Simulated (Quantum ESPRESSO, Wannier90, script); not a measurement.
# TB2J couplings of FeO against self-consistent energies, part 2 of 2

Aim: exchange couplings of FeO from a Wannier model, and a test of them on the energies of other orders.

Quantum ESPRESSO, Wannier90 and TB2J; PBE with U = 4.5 eV on Fe, plane waves, collinear spins.

So far. Step 2 (Collinear state): The run ends ferromagnetic, in the typed pattern.

## 8. Order with parallel moments +

Level of this step: PBE+U plane-wave DFT, collinear spins, PseudoDojo norm-conserving scalar-relativistic potentials (Quantum ESPRESSO).

Each order is converged on its own, with no rigid moments, to test what the couplings predict.

Input file order.in:

```
&control
  calculation = 'scf', prefix = 'w', outdir = './tmp', pseudo_dir = './pseudo'
/
&system
  ibrav = 0, nat = 2, ntyp = 2
  ecutwfc = 77
  occupations = 'smearing', smearing = 'fd', degauss = 0.003675
  nspin = 2
  starting_magnetization(1) = 0.375
/
&electrons
  conv_thr = 1e-07, mixing_beta = 0.25, mixing_mode = 'local-TF', electron_maxstep = 100
/
CELL_PARAMETERS angstrom
 1.51882090 0.87689166 2.51957728
 -1.51882090 0.87689166 2.51957728
 0.00000000 -1.75378331 2.51957728
ATOMIC_SPECIES
 Fe 1.0 Fe.upf
 O 1.0 O.upf
ATOMIC_POSITIONS crystal
 Fe 0.00000000 0.00000000 0.00000000
 O 0.50000000 0.50000000 0.50000000
K_POINTS automatic
 12 12 12 0 0 0
HUBBARD ortho-atomic
 U Fe-3d 4.5
```

Run with:

```bash
$ OMP_NUM_THREADS=1 mpirun -n 4 pw.x -nk 4 -in order.in > order.out
```

Output:

```text
[excerpt: banner, timings and solver notes left out]
[banner, memory and clock lines left out]
     bravais-lattice index     =            0
     lattice parameter (alat)  =       5.8012  a.u.
     unit-cell volume          =     135.8714 (a.u.)^3
     number of atoms/cell      =            2
     number of atomic types    =            2
     number of electrons       =        22.00
[...]
ewald contribution        =    -189.69040466 Ry
     Hubbard energy            =       0.14655026 Ry
     total magnetization       =     4.00 Bohr mag/cell
     absolute magnetization    =     4.03 Bohr mag/cell
     convergence has been achieved in  12 iterations
     XML data file, charge density, pseudopotentials, collected wavefunctions
                                        0.00s GPU  (    3362 calls)
     Hubbard U routines
     Hubbard U routines
[key lines of the parts left out:]
!    total energy              =    -283.57347573 Ry
the Fermi energy is    15.0297 ev
```

Run time: 26 s. Hardware: 4 MPI ranks of Intel Xeon Platinum 8559C (Emerald Rapids), shared host; 1.7 min of CPU time.

The typed signs were kept, and the largest moment is 3.56 μB.

## 9. Order antiferro q=(1/2,1/2,1/2) +−

The next order is run with the same settings on a mesh of roughly like spacing.

Input file order.in:

```
&control
  calculation = 'scf', prefix = 'w', outdir = './tmp', pseudo_dir = './pseudo'
/
&system
  ibrav = 0, nat = 4, ntyp = 3
  ecutwfc = 77
  occupations = 'smearing', smearing = 'fd', degauss = 0.003675
  nspin = 2
  starting_magnetization(1) = 0.375
  starting_magnetization(2) = -0.375
/
&electrons
  conv_thr = 1e-07, mixing_beta = 0.25, mixing_mode = 'local-TF', electron_maxstep = 100
/
CELL_PARAMETERS angstrom
 3.03764180 1.75378331 5.03915457
 0.00000000 1.75378331 5.03915457
 1.51882090 -0.87689166 5.03915457
ATOMIC_SPECIES
 Fe1 1.0 Fe.upf
 Fe2 1.0 Fe.upf
 O 1.0 O.upf
ATOMIC_POSITIONS crystal
 Fe1 0.00000000 0.00000000 0.00000000
 Fe2 0.50000000 0.00000000 0.00000000
 O 0.75000000 0.50000000 0.50000000
 O 0.25000000 0.50000000 0.50000000
K_POINTS automatic
 12 12 12 0 0 0
HUBBARD ortho-atomic
 U Fe1-3d 4.5
 U Fe2-3d 4.5
```

Output:

```text
[excerpt: banner, timings and solver notes left out]
[banner, memory and clock lines left out]
     bravais-lattice index     =            0
     lattice parameter (alat)  =      11.6024  a.u.
     unit-cell volume          =     271.7428 (a.u.)^3
     number of atoms/cell      =            4
     number of atomic types    =            3
     number of electrons       =        44.00
[...]
ewald contribution        =    -379.38080908 Ry
     Hubbard energy            =       0.24923049 Ry
     total magnetization       =     0.00 Bohr mag/cell
     absolute magnetization    =     7.52 Bohr mag/cell
     convergence has been achieved in  17 iterations
     XML data file, charge density, pseudopotentials, collected wavefunctions
                                        0.00s GPU  (    6068 calls)
     Hubbard U routines
     Hubbard U routines
[key lines of the parts left out:]
!    total energy              =    -567.16629036 Ry
the Fermi energy is    14.4118 ev
```

Elapsed: 5.5 min, on 4 MPI ranks.

The typed signs were kept, and the largest moment is 3.47 μB.

## 10. Order antiferro q=(0,1/2,1/2) +−

The next order is run with the same settings on a mesh of roughly like spacing.

This run holds the same structure in another cell (a 6.140 → 3.070 Å, b 5.336 → 6.140 Å, α 33.1 → 29.7°, β 29.7 → 54.0°, γ 29.7 → 59.3°).

Changes to order.in since step 9:

```diff
@@ -15,5 +15,5 @@
 CELL_PARAMETERS angstrom
- 3.03764180 1.75378331 5.03915457
- 0.00000000 1.75378331 5.03915457
- 1.51882090 -0.87689166 5.03915457
+ 1.51882090 0.87689166 2.51957728
+ -3.03764180 1.75378331 5.03915457
+ -1.51882090 -0.87689166 5.03915457
 ATOMIC_SPECIES
@@ -24,5 +24,5 @@
  Fe1 0.00000000 0.00000000 0.00000000
- Fe2 0.50000000 0.00000000 0.00000000
- O 0.75000000 0.50000000 0.50000000
- O 0.25000000 0.50000000 0.50000000
+ Fe2 0.00000000 0.50000000 0.00000000
+ O 0.50000000 0.00000000 0.50000000
+ O 0.50000000 0.50000000 0.50000000
 K_POINTS automatic
```

Output:

```text
[excerpt: banner, timings and solver notes left out]
[banner, memory and clock lines left out]
     bravais-lattice index     =            0
     lattice parameter (alat)  =       5.8012  a.u.
     unit-cell volume          =     271.7428 (a.u.)^3
     number of atoms/cell      =            4
     number of atomic types    =            3
     number of electrons       =        44.00
[...]
ewald contribution        =    -379.38080904 Ry
     Hubbard energy            =       0.23883911 Ry
     total magnetization       =    -0.00 Bohr mag/cell
     absolute magnetization    =     7.66 Bohr mag/cell
     convergence has been achieved in  31 iterations
     XML data file, charge density, pseudopotentials, collected wavefunctions
                                        0.00s GPU  (   23427 calls)
     Hubbard U routines
     Hubbard U routines
[key lines of the parts left out:]
!    total energy              =    -567.15559407 Ry
the Fermi energy is    14.5359 ev
```

Wall time 18 min (4 MPI ranks); 72 min of CPU time.

The typed signs were kept, and the largest moment is 3.49 μB.

## 11. Prediction against energy

With E = −Σ J e·e over ordered pairs, the couplings give each order's energy by summing J times the product of the signs. Wavevectors q are fractions of the reciprocal vectors of the primitive cell. Both columns are counted from the first order, in meV a magnetic atom.

| order | largest moment (μB) | self-consistent | from the couplings |
| --- | --- | --- | --- |
| ferro + | 3.56 | 0.0 | 0.0 |
| antiferro q=(1/2,1/2,1/2) +− | 3.47 | -131.6 | 11.5 |
| antiferro q=(0,1/2,1/2) +− | 3.49 | -58.8 | 89.2 |

## 12. What came out

| Item | Value |
| --- | --- |
| energy of antiferro q=(1/2,1/2,1/2) +− above the first order | -131.6 meV self-consistent, 11.5 meV from the couplings |
| energy of antiferro q=(0,1/2,1/2) +− above the first order | -58.8 meV self-consistent, 89.2 meV from the couplings |

What this shows: For antiferro q=(1/2,1/2,1/2) +− the couplings predict 11.5 meV and the self-consistent runs give -131.6 meV, the opposite sign. For antiferro q=(0,1/2,1/2) +− the couplings predict 89.2 meV and the self-consistent runs give -58.8 meV, the opposite sign. Of the orders run, antiferro q=(1/2,1/2,1/2) +− lies lowest, which the couplings don't find. The couplings were taken on one mesh alone. The couplings reach to 7.6 Å, describe small rotations about one state, and rest on the on-site splitting alone; TB2J also has known faults with misplaced Wannier centres. Other orders than these were not tried.

[Logs and program files are shortened in this print: banners, set-up blocks, solver, clock and traceback lines can be left out without a mark of their own.]

[Logs are printed without paths, hosts, clocks, repeated set-up lines and the standing remarks that a program may print on its own settings, such as how far it seeks lower states.]

[Hosts, paths, dates, database ids (printed as entryN), source tags and the programs' standing remarks are cut or masked in the printed files.]

[Where a cell is said to come from a database of computed structures, the database is the Materials Project.]

[Lattice constants of own cells that a recipe calls measured were typed without a cited source.]

[This study's Quantum ESPRESSO runs used version 7.5.]
